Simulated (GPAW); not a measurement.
# Quasiparticle gap of BaO2 (I4/mmm) in GPAW

How does a plane-wave GW calculation on BaO2 (I4/mmm) run from the first input to the gap?

Method: LDA and many-body steps on it, plane waves, in GPAW 26.7.0.

### Step 1. The structure

Symmetry: I4/mmm, No. 139, tetragonal system. Conventional cell: a = 3.802 Å, b = 3.802 Å, c = 6.779 Å, α = 90.00°, β = 90.00°, γ = 90.00°. Ba has 10 O at 2.65 to 2.79 Å nearest. Nearest to O lie 1 O at 1.48 Å and 5 Ba at 2.65 to 2.79 Å. Farther neighbours and most contacts between anions are not listed.

The cell and positions come from the Crystallography Open Database and are kept as given unless a step says otherwise. Spin-orbit coupling is left out unless a step names it.

### Step 2. Ground state

This step: GPAW 26.7.0; DFT, LDA, plane waves, PAW.

The ground-state density comes first.

File run.py:

```python
import json
import numpy as np
from gpaw.mpi import world
from ase import Atoms
from gpaw import GPAW, PW, FermiDirac

atoms = Atoms(['Ba', 'O', 'O'],
    cell=[[-1.9008000000, 1.9008000000, 3.3893000000],
      [1.9008000000, -1.9008000000, 3.3893000000],
      [1.9008000000, 1.9008000000, -3.3893000000]],
    scaled_positions=[[0.0000000000, 0.0000000000, 0.0000000000],
      [0.3907000000, 0.3907000000, 0.0000000000],
      [0.6093000000, 0.6093000000, 0.0000000000]],
    pbc=(True, True, True))
calc = GPAW(mode=PW(600),
    xc='LDA',
    kpts={'size': (8, 8, 8), 'gamma': True},
    occupations=FermiDirac(0.001),
    nbands=-7,
    convergence={'density': 1e-6, 'bands': -3},
    maxiter=100,
    txt='gs.txt')
atoms.calc = calc
res = {'energy': atoms.get_potential_energy()}
kpts = calc.get_ibz_k_points()
res['kpts'] = kpts
res['eigenvalues'] = [calc.get_eigenvalues(kpt=k) for k in range(len(kpts))]
res['n_electrons'] = calc.get_number_of_electrons()
calc.write('gs.gpw')

if world.rank == 0:
    with open('result.json', 'w') as f:
        json.dump(res, f, default=lambda x: x.tolist())
```

Launch:

```
> mpirun -n 4 gpaw python run.py
```

Numbers of over 12 decimals in the logs are rounded to 6 here.

What it wrote:

```text
__  _  _
 | _ |_)|_||  |
 |__||  | ||/\| - 26.7.0

Input parameters:
  mode=PW(ecut=600.0),
  convergence={'density': 1e-06, 'bands': -3},
  kpts=MonkhorstPack(size=(8, 8, 8), gamma=True),
  maxiter=100,
  nbands=-7,
  occupations=Occupations(name='fermi-dirac', width=0.001, fixmagmom=False),
  xc=XC(name='LDA')
  [... matrices ...]
Diagonalizing LCAO Hamiltonian
Converting LCAO to pw mode

       O

       O

       Ba

Atoms  # Å, Bohr magnetons
|   | symbol |        x |         y |        z |    initial magnetic moments |
| 0 |     Ba | 0.000000 |  0.000000 | 0.000000 | ( 0.0000,  0.0000,  0.0000) |
| 1 |      O | 0.000000 | -0.000000 | 2.648399 | ( 0.0000,  0.0000,  0.0000) |
| 2 |      O | 0.000000 | -0.000000 | 4.130201 | ( 0.0000,  0.0000,  0.0000) |

Unit cell  # Å
| periodic |         x |         y |         z |  lengths |     angles |
|      yes | -1.900800 |  1.900800 |  3.389300 | 4.325903 | 127.868841 |
|      yes |  1.900800 | -1.900800 |  3.389300 | 4.325903 | 127.868841 |
|      yes |  1.900800 |  1.900800 | -3.389300 | 4.325903 |  76.837597 |

Number of symmetries: 16
Symmetry operations  # r_c * U_cc + t_c -> r_c
|    | kind |            matrix            |
|  0 |  σ   |  1, 1, 1,  0, 0,-1,  0,-1, 0 |
|  1 |  C4  |  1, 1, 1,  0, 0,-1, -1, 0, 0 |
|  2 |  E   |  1, 0, 0,  0, 1, 0,  0, 0, 1 |
|  3 |  σ   |  1, 0, 0,  0, 1, 0, -1,-1,-1 |
|  4 |  σ   |  0, 1, 0,  1, 0, 0,  0, 0, 1 |
|  5 |  C2  |  0, 1, 0,  1, 0, 0, -1,-1,-1 |
|  6 |  C2  |  0, 0, 1, -1,-1,-1,  1, 0, 0 |
|  7 |  S4  |  0, 0, 1, -1,-1,-1,  0, 1, 0 |
|  8 |  C4  |  0, 0,-1,  1, 1, 1,  0,-1, 0 |
|  9 |  σ   |  0, 0,-1,  1, 1, 1, -1, 0, 0 |
| 10 |  σ   |  0,-1, 0, -1, 0, 0,  1, 1, 1 |
| 11 |  C2  |  0,-1, 0, -1, 0, 0,  0, 0,-1 |
| 12 |  C2  | -1, 0, 0,  0,-1, 0,  1, 1, 1 |
| 13 |  i   | -1, 0, 0,  0,-1, 0,  0, 0,-1 |
| 14 |  S4  | -1,-1,-1,  0, 0, 1,  1, 0, 0 |
| 15 |  C2  | -1,-1,-1,  0, 0, 1,  0, 1, 0 |

BZ-sampling:
  Number of BZ points: 512
  Number of IBZ points: 59

  Monkhorst-Pack size: [8, 8, 8]
  Monkhorst-Pack shift: [0.0625, 0.0625, 0.0625]

K-points  # in reciprocal-cell coordinates
|     |                                coordinates |     weight |
|   0 | (  0.00000000,   0.00000000,   0.00000000) | 0.00195312 |
|   1 | (  0.12500000,  -0.12500000,   0.00000000) | 0.00781250 |
|   2 | (  0.12500000,  -0.12500000,   0.12500000) | 0.00781250 |
|   3 | (  0.12500000,   0.00000000,   0.00000000) | 0.01562500 |
|   4 | (  0.12500000,   0.12500000,  -0.12500000) | 0.00390625 |
|   5 | (  0.25000000,  -0.25000000,   0.00000000) | 0.00781250 |
|   6 | (  0.25000000,  -0.25000000,   0.12500000) | 0.01562500 |
|   7 | (  0.25000000,  -0.25000000,   0.25000000) | 0.00781250 |
|   8 | (  0.25000000,  -0.12500000,   0.00000000) | 0.03125000 |
|   9 | (  0.25000000,  -0.12500000,   0.12500000) | 0.01562500 |
| ... |                                            |            |
|  58 | (  0.50000000,   0.50000000,   0.50000000) | 0.00195312 |

Plane wave coefficients: 1661
Cutoff: 600.0 eV

Spin-components: 1 (collinear spins)
Bands:           18
Projectors:      16
Spin-degeneracy: 2
Datatype:        complex128

  Storage: CPU
  Wave functions: 28_223_712 bytes (7_055_928 per core)
  Projectors: 36_063_632 bytes (9_015_908 per core)
  [... matrices ...]
Parallelization:
  kpt:    4
  domain: 1
  band:   1

Density:
  Valence electrons: 22.0
  Components: 1
  Grid points: [25 25 25]
  Charge: 0.0  # |e|

Potential:
  Grid points: [25 25 25]

species:
  Ba:
    name:    Barium
    Z:       56.0
    valence: 10
    core:    46
    charge:  0.0  # [|e|]
    compensation charges:
      type: gauss
      rc: 0.37  # [Å]
      lmax: 2
    cutoffs:
      filter: 2.06  # [Å]
      core: 2.33  # [Å]
    projectors
    | kind |    occ | energy [eV] | rcut [Å] |
    |   5s |  2.000 |     -33.774 |    1.164 |
    |   6s |  2.000 |      -3.346 |    1.164 |
    |   5p |  6.000 |     -18.813 |    1.164 |
    |    p |        |       0.000 |    1.164 |
    |    d |        |       0.000 |    1.164 |
    |    d |        |      27.211 |    1.164 |

    Using partial waves for Ba as LCAO basis

  O:
    name:    Oxygen
    Z:       8.0
    valence: 6
    core:    2
    charge:  0.0  # [|e|]
    compensation charges:
      type: gauss
      rc: 0.21  # [Å]
      lmax: 2
    cutoffs:
      filter: 1.17  # [Å]
      core: 0.83  # [Å]
    projectors
    | kind |    occ | energy [eV] | rcut [Å] |
    |   2s |  2.000 |     -23.752 |    0.688 |
    |   2p |  4.000 |      -9.195 |    0.598 |
    |    s |        |       3.459 |    0.688 |
    |    p |        |      18.016 |    0.598 |
    |    d |        |       0.000 |    0.619 |

    Using partial waves for O as LCAO basis

Reference energy: -225163.589689  # eV

eigensolver:
  PPCG
  Converge bands: -3
  niter=2

density mixing:
  MSR1-Mixer
  Pratt-step length: 0.05
  Maximum mixing coefficient: 0.75
  Old densities: 10
  SVD Regularization: 0.005
  Good broyden scale: 1.0
  Trust region scale: 1.0
  Backstep threshold: 4.0
  History deletion threshold: 6.0
  Fourier metric: weight=20.0, sigma=0.015

occupation numbers:
  Fermi-Dirac:
    width: 0.0010  # eV

poisson solver:
  ecut: 4800.0  # eV

xc functional:
  name: None

Initialization done in: 0.929 s

convergence criteria:
- Maximum integral of absolute [dens]ity change: 1e-06 electrons / valence electron
- Maximum [total energy] change in last 3 cyles: 0.0005 eV / valence electron
- Maximum integral of absolute [eigenst]ate change: 4e-08 eV^2 / valence electron
maximum number of iterations: 100

SCF iterations
|iter     |     time |      energy | eigst |  dens |
|iter:   1|  |  -20.936182 | +2.05 |       |
|iter:   2|  |  -20.734785 | +0.24 | -1.01 |
|iter:   3|  |  -19.864582 | -0.75 | -1.05 |
|iter:   4|  |  -19.820933 | -1.76 | -1.58 |
|iter:   5|  |  -19.817221 | -1.81 | -2.07 |
|iter:   6|  |  -19.817127c| -2.76 | -2.81 |
|iter:   7|  |  -19.817132c| -3.98 | -3.32 |
|iter:   8|  |  -19.817132c| -5.49 | -4.01 |
|iter:   9|  |  -19.817132c| -6.52 | -4.65 |
|iter:  10|  |  -19.817132c| -7.25 | -5.47 |
|iter:  11|  |  -19.817132c| -8.34c| -6.28c|

Converged in 11 steps
SCF loop duration: 6.858 s (0.623 s/step)
Energy contributions relative to reference atoms: (reference = -225163.589689)
  [... matrices ...]
Energy contributions:
  Kinetic:          16.274752
  Coulomb:         -14.005955
  Zero:              0.269298
  External:          0.000000
  Xc:              -22.355227
  Entropy:          -0.000000
  Spinorbit:         0.000000
  ----------------------------
  Free energy:     -19.817132
  Extrapolated:    -19.817132

dipole moment: (-11.463803, -11.463803, -20.441008)  # |e|*Ang

Fermi level: 7.847
Eigenvalues  # (at kpt = [0.000, 0.000, 0.000])
| band index |      eig [eV] | occ [0-2] |
|          0 |       -19.313 |     2.000 |
|        ... |               |           |
|          3 |        -3.984 |     2.000 |
|          4 |        -3.984 |     2.000 |
|          5 |        -3.984 |     2.000 |
|          6 |         0.490 |     2.000 |
|          7 |         3.384 |     2.000 |
|          8 |         3.384 |     2.000 |
|          9 |         5.705 |     2.000 |
|         10 |         5.705 |     2.000 |
|         11 |        10.081 |     0.000 |
|         12 |        11.343 |     0.000 |
|         13 |        11.956 |     0.000 |
|         14 |        14.106 |     0.000 |
|         15 |        14.159 |     0.000 |
|         16 |        14.766 |     0.000 |
|         17 |        14.766 |     0.000 |

Gap: 1.972 eV
Transition (v -> c):
  (s=0, k=58, n=10, [0.50, 0.50, 0.50]) -> (s=0, k=58, n=11, [0.50, 0.50, 0.50])
No difference between direct/indirect transitions
# Writing to gs.gpw (mode='')
  [... matrices ...]
```

The job ended after 9.3 s (4 MPI ranks of Arm Neoverse V2, shared host; peak memory 0.67 GiB; 37 s of CPU time).

This step gave:

```
total energy               : -19.82 eV
gap                        : 1.972 eV
k of the valence top       : 0.5, 0.5, 0.5
k of the conduction bottom : 0.5, 0.5, 0.5
least direct gap           : 1.972 eV
```

The gap is direct, at (0.500, 0.500, 0.500).

### Step 3. Empty states on the mesh, 4×4×4 mesh, 121 bands

The sums over transitions need many empty states on a uniform mesh; this step solves for them.

File run.py:

```python
import json
import numpy as np
from gpaw.mpi import world
from gpaw import GPAW

calc = GPAW('gs.gpw').fixed_density(kpts={'size': (4, 4, 4), 'gamma': True},
    parallel={'domain': 1, 'band': 1},
    txt='nscf.txt')
calc.diagonalize_full_hamiltonian(nbands=121)
calc.write('full.gpw', mode='all')
res = {}
kpts = calc.get_ibz_k_points()
res['kpts'] = kpts
res['eigenvalues'] = [calc.get_eigenvalues(kpt=k) for k in range(len(kpts))]
res['n_electrons'] = calc.get_number_of_electrons()

if world.rank == 0:
    with open('result.json', 'w') as f:
        json.dump(res, f, default=lambda x: x.tolist())
```

Launch:

```
> mpirun -n 4 gpaw python run.py
```

What it wrote:

```text
Diagonalizing LCAO Hamiltonian
Converting LCAO to pw mode
convergence criteria:
- Maximum integral of absolute [eigenst]ate change: 4e-08 eV^2 / valence electron
maximum number of iterations: 100

SCF iterations
|iter     |     time |      energy | eigst |  dens |
|iter:   1|  |             | +1.98 |       |
|iter:   2|  |             | +0.30 |       |
|iter:   3|  |             | -0.91 |       |
[...]
|iter:   8|  |             | -6.28 |       |
|iter:   9|  |             | -7.23 |       |
|iter:  10|  |             | -8.03c|       |
SCF steps: 10
  __  _  _
 | _ |_)|_||  |
 |__||  | ||/\| - 26.7.0

Input parameters:
  mode=PW(ecut=600.0),
  convergence={'density': 1e-06, 'bands': -3},
  gpts=array([25, 25, 25]),
  kpts=MonkhorstPack(size=(4, 4, 4), gamma=True),
  maxiter=100,
  nbands=18,
  occupations=Occupations(name='fermi-dirac', width=0.001, fixmagmom=False),
  parallel={'domain': 1, 'band': 1},
  xc=XC(name='LDA')
Matrix size: 1661x1661
# Writing to full.gpw (mode='all')
  [... matrices ...]

timing:  # [seconds]
  Total: 16.458  # ━━━━━━━━━━━━━━━━━━━━━━━━━━━━━━━━━━━━━━━━━━━━━━━━━━━━━━━━━━
```

Run time: 20 s. Hardware: 4 MPI ranks; peak memory 1.5 GiB.

Numbers from this step:

```yaml
gap: 1.972 eV
k_of_the_valence_top: 0.5, 0.5, 0.5
k_of_the_conduction_bottom: 0.5, 0.5, 0.5
least_direct_gap: 1.972 eV
k_points_computed: 13
lowest_point_of_the_top_converged_band_above_the_valence_top: 87.0970 eV
```

On this mesh the gap is 1.972 eV.

### Step 4. Screening and self-energy, 4×4×4 mesh, 111 bands, screening to 100 eV

Now the one-shot GW correction: screening in the RPA, then the self-energy of the levels asked for.

This step: G0W0 on LDA, plane waves, PAW.

File run.py:

```python
import json
import numpy as np
from gpaw.mpi import world
from gpaw.response.g0w0 import G0W0

gw = G0W0('full.gpw',
    filename='gw',
    kpts=[0, 12],
    bands=(9, 13),
    ecut=100,
    nbands=111,
    integrate_gamma='WS',
    ppa=True)
gw.calculate()
res = {mode: {k: v for k, v in r.items() if k != 'sigma_eskwn'}
       for mode, r in gw.all_results.items()}

if world.rank == 0:
    with open('result.json', 'w') as f:
        json.dump(res, f, default=lambda x: x.tolist())
```

Launch:

```
> mpirun -n 4 gpaw python run.py
```

What it wrote:

```text
Using integrator: PointIntegrator
FrequencyGridDescriptor(from 0.000+0.000j to 0.000+27.211j eV, 2 points)
Nonperiodic BCs:  [False False False]
Using integrator: PointIntegrator
FrequencyGridDescriptor(from 0.000+0.000j to 0.000+27.211j eV, 2 points)
Nonperiodic BCs:  [False False False]
  ___  _ _ _
 |   || | | |
 | | || | | |
 |__ ||_____|
 |___|

BZ k-points: Symmetries present (total): 16

  [... matrices ...]
64 k-points: 4 x 4 x 4 Monkhorst-Pack grid + [1/8,1/8,1/8]
13 k-points in the irreducible part of the Brillouin zone
       k-points in crystal coordinates                weights
   0:     0.00000000    0.00000000    0.00000000          1/64
   1:     0.25000000   -0.25000000    0.00000000          4/64
   2:     0.25000000   -0.25000000    0.25000000          4/64
   3:     0.25000000    0.00000000    0.00000000          8/64
   4:     0.25000000    0.25000000   -0.25000000          2/64
   5:     0.25000000    0.25000000    0.25000000          2/64
   6:     0.50000000    0.00000000    0.25000000          8/64
   7:     0.50000000    0.00000000    0.50000000          4/64
   8:     0.50000000    0.25000000    0.25000000         16/64
   9:     0.50000000    0.25000000    0.50000000          8/64
          ...
  12:     0.50000000    0.50000000    0.50000000          1/64

Distributing spins, k-points and bands (1 x 2 x 4) over 4 processes
Number of blocks: 1

Quasi particle states:
k-points (IBZ indices): [0, 12]
Band range: (9, 13)
  [... matrices ...]
Computational parameters:
Plane wave cut-off: 100 eV
Number of bands: 111
Coulomb cutoff: None
Broadening: 0.1 eV

fxc modes: GW
Kernel: RPA
Using Godby-Needs plasmon-pole approximation:
  Fitting energy: i*E0, E0 = 1.000 Hartree
Summing all q:

Calculating screened Coulomb potential
No Coulomb truncation
FrequencyGridDescriptor(from 0.000+0.000j to 0.000+27.211j eV, 2 points)
Removing empty qpoint cache files...

Calculating chi0 body with:
    Ground state adapter containing:
    Number of spins: 1
    Number of kpoints: 64
    Number of irreducible kpoints: 13
    Number of completely occupied states: 11
    Number of partially occupied states: 11
    Occupied states memory: 2.622604 M / cpu

    Linear response parametrization:
    q_c: [0.0, 0.0, 0.0]
    Number of frequency points: 2
    Planewave cutoff: 100.0
    Number of bands: 111
    Number of planewaves: 121
    Broadening (eta): 1e-06
    comm.size: 4
    kncomm.size: 4
    blockcomm.size: 1

    Memory estimate of potentially large arrays:
        chi0_wGG: 0.446808 M / cpu
Integrating chi0 body.

Symmetries of q_c:
    Direct symmetries (Uq -> q): 16
    Indirect symmetries (TUq -> q): 0
In total 16 allowed symmetries.

  [... matrices ...]
13 groups of equivalent kpoints. 79.6875% reduction.

Integral kind: response function
Integrating chi0 head and wings.

Symmetries of q_c:
    Direct symmetries (Uq -> q): 16
    Indirect symmetries (TUq -> q): 0
In total 16 allowed symmetries.

  [... matrices ...]
13 groups of equivalent kpoints. 79.6875% reduction.

Integral kind: response function wings

Calculating chi0 body with:
    Ground state adapter containing:
    Number of spins: 1
    Number of kpoints: 64
    Number of irreducible kpoints: 13
    Number of completely occupied states: 11
    Number of partially occupied states: 11
    Occupied states memory: 2.622604 M / cpu

[... the further q-points ...]

Results:
f:      Occupation numbers
eps:     KS-eigenvalues [eV]
vxc:     KS vxc [eV]
exx:     Exact exchange [eV]
sigma:   Self-energies [eV]
dsigma:  Self-energy derivatives
Z:       Renormalization factors
qp:      QP-energies [eV]

k-point 0 (0): (0.000, 0.000, 0.000)                GW
band       f     eps     vxc     exx   sigma  dsigma       Z      qp
                                                                   GW
   9   1.000   5.705 -18.693 -24.187   4.420  -0.286   0.777   4.869
  10   1.000   5.705 -18.693 -24.187   4.420  -0.286   0.777   4.869
  11   0.000  10.081 -11.282  -5.851  -3.887  -0.163   0.860  11.409
  12   0.000  11.343 -12.223  -6.831  -3.873  -0.166   0.857  12.646

k-point 1 (12): (0.500, 0.500, 0.500)                GW
band       f     eps     vxc     exx   sigma  dsigma       Z      qp
                                                                   GW
   9   1.000   6.915 -21.180 -26.691   4.696  -0.286   0.778   6.281
  10   1.000   6.915 -21.180 -26.691   4.696  -0.286   0.778   6.281
  11   0.000   8.887 -10.454  -5.375  -3.735  -0.160   0.862  10.046
  12   0.000  11.186 -21.207 -13.602  -4.645  -0.235   0.810  13.582
```

The job ended after 38 s (4 MPI ranks; peak memory 1.2 GiB).

This step gave:

| Item | Value |
| --- | --- |
| G0W0 gap on the points computed | 3.765 eV |
| least direct G0W0 gap on the computed points | 3.765 eV |
| Z at the valence top | 0.7776 |
| Z at the conduction bottom | 0.8623 |
| starting gap on the mesh | 1.972 eV |
| k of the valence top | 0.5, 0.5, 0.5 |
| k of the conduction bottom | 0.5, 0.5, 0.5 |

The gap on the mesh goes from 1.97 eV to 3.77 eV, a correction of +1.79 eV.

Limits: finite bands, cutoff and mesh; no spin-orbit coupling. v1 is the top filled band, c1 the lowest empty one. Levels before and after the correction, in eV, zero at the valence-band top of each column:

```csv
,conduction bottom,valence top
Kohn-Sham,1.97,0.00
G0W0,3.77,0.00
```

```csv
,level,energy (eV)
Kohn-Sham,(0.5 0.5 0.5) v2-v1,0.000
Kohn-Sham,(0.5 0.5 0.5) c1,1.972
Kohn-Sham,(0.5 0.5 0.5) c2,4.271
G0W0,(0.5 0.5 0.5) v2-v1,0.000
G0W0,(0.5 0.5 0.5) c1,3.765
G0W0,(0.5 0.5 0.5) c2,7.302
```

### Step 5. Where the time went

Times are wall times on 4 MPI ranks of Arm Neoverse V2, shared host, good to a factor of about two.

```csv
step,time,share,memory (GiB)
ground state,9.3 s,14 %,0.67
empty states on the mesh,20 s,30 %,1.5
screening and self-energy,38 s,56 %,1.2
```

### Step 6. Results

```yaml
lda_gap: 1.97 eV, direct
g0w0_gap_on_the_mesh: 3.77 eV
gw_settings: 4×4×4 mesh, 111 bands, screening to 100 eV, Godby-Needs plasmon pole
known_limits: not at the basis limit; no spin-orbit coupling
```

What this shows: G0W0 moves the gap on the mesh from 1.97 eV to 3.77 eV (+1.79 eV), with Z of 0.78 and 0.86 at the edges. Only 2 of the mesh's irreducible points were corrected, so a valley elsewhere could overtake. The dearest step here is «screening and self-energy». Bands and cutoff are finite, so the gap is not at the basis limit. The miss can reach some tenths of an eV and take either sign; the mesh is an error of its own. These stock PAW sets were not made for GW. In the G0W0 run levels were corrected at 2 k points alone, so a gap called «on the mesh» is the least over those, and an edge elsewhere would be missed. The many-body steps are scalar-relativistic: spin-orbit coupling is not in them.

[Paths, hosts, dates, memory and timing lines, banners, echoed tables and standing remarks are left out of the program output.]

[Logs are printed without paths, hosts, clocks, repeated set-up lines and the standing remarks that a program may print on its own settings, such as how far it seeks lower states.]

[Runs of the session that timed out or met a known fault of the program may be left out.]

[Hosts, paths, dates, database ids (printed as entryN), source tags and the programs' standing remarks are cut or masked in the printed files.]
